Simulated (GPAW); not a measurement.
# Magnetic state of NdSbTe from several starts, part 2 of 2

Does NdSbTe prefer parallel or opposed moments, or none?

GPAW 26.7.0; PBE with U = 6 eV on Nd f; plane waves with GPAW's PAW setups, scalar-relativistic.

So far. Step 2 (Order 1, typed as ferro ++): After 21 cycles the largest moment stands at 2.98 μB.

### Step 3. Order 2, typed as antiferro +-

An opposed order shows whether the pairs that it reverses prefer unlike signs.

The input, order2.py:

```python
import json
import numpy as np
from ase import Atoms
from ase.parallel import paropen, parprint
from gpaw import GPAW

atoms = Atoms(['Nd', 'Nd', 'Sb', 'Sb', 'Te', 'Te'],
    cell=[[4.34256079, 0.0, 0.0],
         [0.0, 4.34256079, 0.0],
         [0.0, 0.0, 9.59876622]],
    scaled_positions=[[0.0, 0.5, 0.72527875],
         [0.5, 0.0, 0.27472125],
         [0.0, 0.0, 0.0],
         [0.5, 0.5, 0.0],
         [0.0, 0.5, 0.37531027],
         [0.5, 0.0, 0.62468973]],
    pbc=True,
    magmoms=[3.0, -3.0, 0.0, 0.0, 0.0, 0.0])
atoms.calc = GPAW(mode={'name': 'pw', 'ecut': 700},
    xc='PBE',
    kpts={'size': (6, 6, 4), 'gamma': True},
    occupations={'name': 'fermi-dirac', 'width': 0.05},
    convergence={'density': 1e-05, 'energy': 1e-05},
    maxiter=200,
    setups={'Nd': ':f,6.0'},
    txt='order2.txt')
e = atoms.get_potential_energy(force_consistent=True)
res = {'free_energy': e, 'energy_sigma0': atoms.get_potential_energy(), 'fermi_energy': atoms.calc.get_fermi_level()}
res['moments'] = atoms.get_magnetic_moments().tolist()
res['total'] = atoms.get_magnetic_moment()
parprint('site moments (muB):', np.round(res['moments'], 3))
parprint(f"total moment: {res['total']:.3f} muB")
parprint(f'free energy: {e:.6f} eV')
atoms.calc.write('order2.gpw')
with paropen('results.json', 'w') as f:
    json.dump(res, f)
```

On the command line:

```
$ OMP_NUM_THREADS=1 mpirun -n 2 gpaw python order2.py > order2.log
```

Numbers of over 12 decimals in the logs are rounded to 6 here.

The log of the run:

```text
site moments (muB): [ 2.99  -2.99  -0.    -0.     0.018 -0.018]
total moment: 0.000 muB
free energy: -30.988910 eV

--- order2.txt ---
Input parameters:
  mode=PW(ecut=700),
  convergence={'density': 1e-05, 'energy': 1e-05},
  kpts=MonkhorstPack(size=(6, 6, 4), gamma=True),
  maxiter=200,
  occupations=Occupations(name='fermi-dirac', width=0.05),
  setups={'Nd': ':f,6.0'},
  xc=XC(name='PBE')

Diagonalizing LCAO Hamiltonian
Converting LCAO to pw mode
    .----------.
   /|          |
  / |          |
 *  |          |
 |  |          |
 |Nd|          |
 |  |          |
 |  |          |
 |  | Te       |
 |Te|          |
 |  |          |
 |  |          |
 |  .-Nd-------.
 | /          /
 |/     Sb   /
 Sb---------*

Atoms  # Å, Bohr magnetons
|   | symbol |        x |        y |        z |    initial magnetic moments |
|---|--------|----------|----------|----------|-----------------------------|
| 0 |     Nd | 0.000000 | 2.171280 | 6.961781 | ( 0.0000,  0.0000,  3.0000) |
| 1 |     Nd | 2.171280 | 0.000000 | 2.636985 | ( 0.0000,  0.0000, -3.0000) |
| 2 |     Sb | 0.000000 | 0.000000 | 0.000000 | ( 0.0000,  0.0000,  0.0000) |
| 3 |     Sb | 2.171280 | 2.171280 | 0.000000 | ( 0.0000,  0.0000,  0.0000) |
| 4 |     Te | 0.000000 | 2.171280 | 3.602516 | ( 0.0000,  0.0000,  0.0000) |
| 5 |     Te | 2.171280 | 0.000000 | 5.996251 | ( 0.0000,  0.0000,  0.0000) |

Unit cell  # Å
| periodic |        x |        y |        z |  lengths |    angles |
|----------|----------|----------|----------|----------|-----------|
|      yes | 4.342561 | 0.000000 | 0.000000 | 4.342561 | 90.000000 |
|      yes | 0.000000 | 4.342561 | 0.000000 | 4.342561 | 90.000000 |
|      yes | 0.000000 | 0.000000 | 9.598766 | 9.598766 | 90.000000 |

Number of symmetries: 4

BZ-sampling:
  Number of BZ points: 144
  Number of IBZ points: 48

  Monkhorst-Pack size: [6, 6, 4]
  Monkhorst-Pack shift: [0.083333, 0.083333, 0.125]

Plane wave coefficients: 7653
Cutoff: 700.0 eV

Spin-components: 2 (collinear spins)
Bands:           46
Projectors:      38
Spin-degeneracy: 1
Datatype:        complex128

Parallelization:
  kpt:    2
  domain: 1
  band:   1

Density:
  Valence electrons: 70.0
  Components: 2
  Grid points: [27 27 60]
  Charge: 0.0  # |e|

Potential:
  Grid points: [27 27 60]

[... setups left out ...]
Reference energy: -1245906.272416  # eV

eigensolver:
  PPCG
  Converge bands: occupied
  niter=2

density mixing:
  MSR1-Mixer
  Pratt-step length: 0.05
  Maximum mixing coefficient: 0.75
  Old densities: 10
  SVD Regularization: 0.005
  Good broyden scale: 1.0
  Trust region scale: 1.0
  Backstep threshold: 4.0
  History deletion threshold: 6.0
  Fourier metric: weight=20.0, sigma=0.015

occupation numbers:
  Fermi-Dirac:
    width: 0.0500  # eV

poisson solver:
  ecut: 5600.0  # eV

xc functional:
  name: PBE with 2 nearest neighbor stencil

convergence criteria:
- Maximum integral of absolute [dens]ity change: 1e-05 electrons / valence electron
- Maximum [total energy] change in last 3 cyles: 1e-05 eV / valence electron
- Maximum integral of absolute [eigenst]ate change: 4e-08 eV^2 / valence electron
maximum number of iterations: 200

SCF iterations
|iter     |      energy | eigst |  dens |  magmom |
|---------|-------------|-------|-------|---------|
|iter:   1|  -37.120507 | +1.11 |       |  +0.0000|
|iter:   2|  -24.095976 | -0.08 | -0.59 |  +0.0000|
|iter:   3|  -22.306964 | -0.32 | -1.05 |  -0.0000|
|iter:   4|  -22.865039 | -0.82 | -1.26 |  +0.0000|
|iter:   5|  -25.080717 | -1.11 | -1.33 |  -0.0000|
|iter:   6|  -28.494295 | -0.96 | -1.48 |  +0.0000|
|iter:   7|  -30.485041 | -1.21 | -1.75 |  -0.0000|
|iter:   8|  -30.798244 | -1.73 | -1.95 |  +0.0000|
|iter:   9|  -30.898488 | -2.37 | -2.08 |  -0.0000|
|iter:  10|  -30.933162 | -1.63 | -2.17 |  +0.0000|
|iter:  11|  -30.966021 | -2.37 | -2.40 |  -0.0000|
|iter:  12|  -30.980099 | -2.26 | -2.68 |  +0.0001|
|iter:  13|  -30.981250 | -2.94 | -2.76 |  -0.0003|
|iter:  14|  -30.978902 | -3.01 | -2.79 |  +0.0002|
|iter:  15|  -30.980850 | -3.22 | -2.87 |  +0.0000|
|iter:  16|  -30.983552 | -3.36 | -3.13 |  -0.0000|
|iter:  17|  -30.985178 | -3.67 | -3.37 |  +0.0000|
|iter:  18|  -30.985252 | -4.86 | -3.83 |  -0.0000|
|iter:  19|  -30.985260c| -5.43 | -4.25 |  +0.0000|
|iter:  20|  -30.985265c| -5.89 | -4.63 |  -0.0000|
|iter:  21|  -30.985266c| -6.34 | -4.91 |  +0.0000|
|iter:  22|  -30.985267c| -6.72 | -5.20c|  +0.0000|
|iter:  23|  -30.985267c| -7.31 | -5.63c|  +0.0000|
|iter:  24|  -30.985267c| -7.62c| -5.99c|  +0.0000|

Converged in 24 steps
Energy contributions relative to reference atoms: (reference = -1245906.272416)

Energy contributions:
  Kinetic:         -88.710156
  Coulomb:          67.945504
  Zero:              5.352540
  External:          0.000000
  Xc:              -15.569512
  Entropy:          -0.007287
  Spinorbit:         0.000000
  ----------------------------
  Free energy:     -30.988910
  Extrapolated:    -30.985267

dipole moment: (-61.043297, -61.043297, -69.336284)  # |e|*Ang

Total magnetic moment: (0.000000, 0.000000, 0.000000)

Local magnetic moments
|        x |        y |         z |
|----------|----------|-----------|
| 0.000000 | 0.000000 |  2.990104 |  # Nd   0
| 0.000000 | 0.000000 | -2.990104 |  # Nd   1
| 0.000000 | 0.000000 | -0.000000 |  # Sb   2
| 0.000000 | 0.000000 | -0.000000 |  # Sb   3
| 0.000000 | 0.000000 |  0.018411 |  # Te   4
| 0.000000 | 0.000000 | -0.018410 |  # Te   5

Fermi level: 7.853
Eigenvalues  # (at kpt = [0.000, 0.000, 0.000])
| band index |      eig [eV] | occ [0-1] |      eig [eV] | occ [0-1] |
|------------|---------------|-----------|---------------|-----------|
|          0 |       -30.419 |     1.000 |       -30.419 |     1.000 |
|        ... |               |           |               |           |
|         27 |         4.966 |     1.000 |         4.966 |     1.000 |
|         28 |         4.966 |     1.000 |         4.966 |     1.000 |
|         29 |         6.189 |     1.000 |         6.189 |     1.000 |
|         30 |         6.190 |     1.000 |         6.190 |     1.000 |
|         31 |         7.162 |     1.000 |         7.162 |     1.000 |
|         32 |         7.479 |     0.999 |         7.479 |     0.999 |
|         33 |         7.479 |     0.999 |         7.479 |     0.999 |
|         34 |         7.819 |     0.667 |         7.819 |     0.667 |
|         35 |         8.253 |     0.000 |         8.253 |     0.000 |
|         36 |         8.851 |     0.000 |         8.851 |     0.000 |
|         37 |         9.045 |     0.000 |         9.045 |     0.000 |
|         38 |         9.196 |     0.000 |         9.196 |     0.000 |
|         39 |         9.197 |     0.000 |         9.197 |     0.000 |
|         40 |         9.587 |     0.000 |         9.587 |     0.000 |
|         41 |        10.174 |     0.000 |        10.174 |     0.000 |
|         42 |        10.174 |     0.000 |        10.174 |     0.000 |
|        ... |               |           |               |           |
|         45 |        11.002 |     0.000 |        11.002 |     0.000 |

No gap
No difference between direct/indirect transitions
```

The job ended after 9.9 min (2 MPI ranks of Arm Neoverse V2, shared host; peak memory 1.2 GiB).

Spin moment in the augmentation sphere by atom:

```
atom  spin moment in the augmentation sphere (μB)
 Nd1                                         2.99
 Nd2                                        -2.99
 Sb3                                         0.00
 Sb4                                         0.00
 Te5                                         0.02
 Te6                                        -0.02
```

Numbers from this step:

```
magnetization : 0 μB
final state   : antiferromagnetic
```

It lies 4.17 meV a seeded atom under the first start, and its largest moment is 2.99 μB against 2.98 μB.

### Step 4. Run 3 (no spin polarisation)

This run holds no moments, which gives a state to set the others against.

nospin.py is the script of step 3 with these lines changed:

```diff
@@ -16,4 +16,3 @@
          [0.5, 0.0, 0.62468973]],
-    pbc=True,
-    magmoms=[3.0, -3.0, 0.0, 0.0, 0.0, 0.0])
+    pbc=True)
 atoms.calc = GPAW(mode={'name': 'pw', 'ecut': 700},
@@ -25,11 +24,7 @@
     setups={'Nd': ':f,6.0'},
-    txt='order2.txt')
+    txt='nospin.txt')
 e = atoms.get_potential_energy(force_consistent=True)
 res = {'free_energy': e, 'energy_sigma0': atoms.get_potential_energy(), 'fermi_energy': atoms.calc.get_fermi_level()}
-res['moments'] = atoms.get_magnetic_moments().tolist()
-res['total'] = atoms.get_magnetic_moment()
-parprint('site moments (muB):', np.round(res['moments'], 3))
-parprint(f"total moment: {res['total']:.3f} muB")
 parprint(f'free energy: {e:.6f} eV')
-atoms.calc.write('order2.gpw')
+atoms.calc.write('nospin.gpw')
 with paropen('results.json', 'w') as f:
```

On the command line:

```
$ OMP_NUM_THREADS=1 mpirun -n 2 gpaw python nospin.py > nospin.log
```

The log of the run:

```text
free energy: -23.643768 eV

--- nospin.txt ---
Input parameters:
  mode=PW(ecut=700),
  convergence={'density': 1e-05, 'energy': 1e-05},
  kpts=MonkhorstPack(size=(6, 6, 4), gamma=True),
  maxiter=200,
  occupations=Occupations(name='fermi-dirac', width=0.05),
  setups={'Nd': ':f,6.0'},
  xc=XC(name='PBE')

Diagonalizing LCAO Hamiltonian
Converting LCAO to pw mode
    .----------.
   /|          |
  / |          |
[...]
|        ... |               |           |
|         25 |         4.852 |     2.000 |
|         26 |         5.836 |     2.000 |
|         27 |         5.836 |     2.000 |
|         28 |         6.418 |     2.000 |
[...]
|         38 |        10.320 |     0.000 |
|         39 |        10.320 |     0.000 |
|         40 |        10.431 |     0.000 |
|        ... |               |           |
|         45 |        11.185 |     0.000 |

No gap
No difference between direct/indirect transitions


[key lines of the parts left out:]
Free energy:     -23.643768
Converged in 90 steps
dipole moment: (-60.827750, -60.827750, -69.337615)  # |e|*Ang
Fermi level: 7.616
```

The job ended after 12 min (2 MPI ranks; peak memory 0.79 GiB).

Numbers from this step:

| Property | Result |
| --- | --- |
| final state | non-magnetic (no spin polarisation) |

It lies 3668 meV a seeded atom over the first start.

### Step 5. Energies of the orders

These are free energies at a smearing of 0.05 eV, so its entropy term is in the differences. They are divided by the number of seeded atoms, so that cells of unlike size compare.

Orders:

```
               start        final state  typed order kept  energy over the lowest (meV a seeded atom)  largest site moment (μB)  net moment (μB a primitive cell)  mesh matched  CPU time (s)
            ferro ++      ferromagnetic               yes                                        4.17                     2.976                              6.04           yes         709.4
        antiferro +-  antiferromagnetic               yes                                           0                      2.99                                 0           yes          1192
no spin polarisation       non-magnetic                 -                                        3673                         0                                 0           yes          1405
```

### Step 6. Summary of results

```
lowest state found                      : antiferromagnetic (typed antiferro +-)
largest site moment                     : 2.99 μB
next state                              : ferromagnetic, 4.17 meV a seeded atom higher
run without spin seeds, over the lowest : 3673 meV a seeded atom
```

The lowest state found is antiferromagnetic, reached from the start antiferro +-, with moments up to 2.99 μB. The two lowest states lie so close that the mesh, the functional or spin–orbit coupling could swap them. Under a U a spinless open shell is left with part-filled orbitals, which the U penalises, so its energy is no clean measure of what the moments gain. Only 3 starts are shown; other collinear patterns, canted and longer-period orders are not. Open f shells have many stationary orbital fillings, so the state need not be the lowest, and spin-only moments miss the orbital part.

[Logs and program files are shortened in this print: banners, set-up blocks, solver, clock and traceback lines can be left out without a mark of their own.]

[Logs are printed without paths, hosts, clocks, repeated set-up lines and the standing remarks that a program may print on its own settings, such as how far it seeks lower states.]

[Hosts, paths, dates, database ids (printed as entryN), source tags and the programs' standing remarks are cut or masked in the printed files.]

[Where a cell is said to come from a database of computed structures, the database is the Materials Project.]
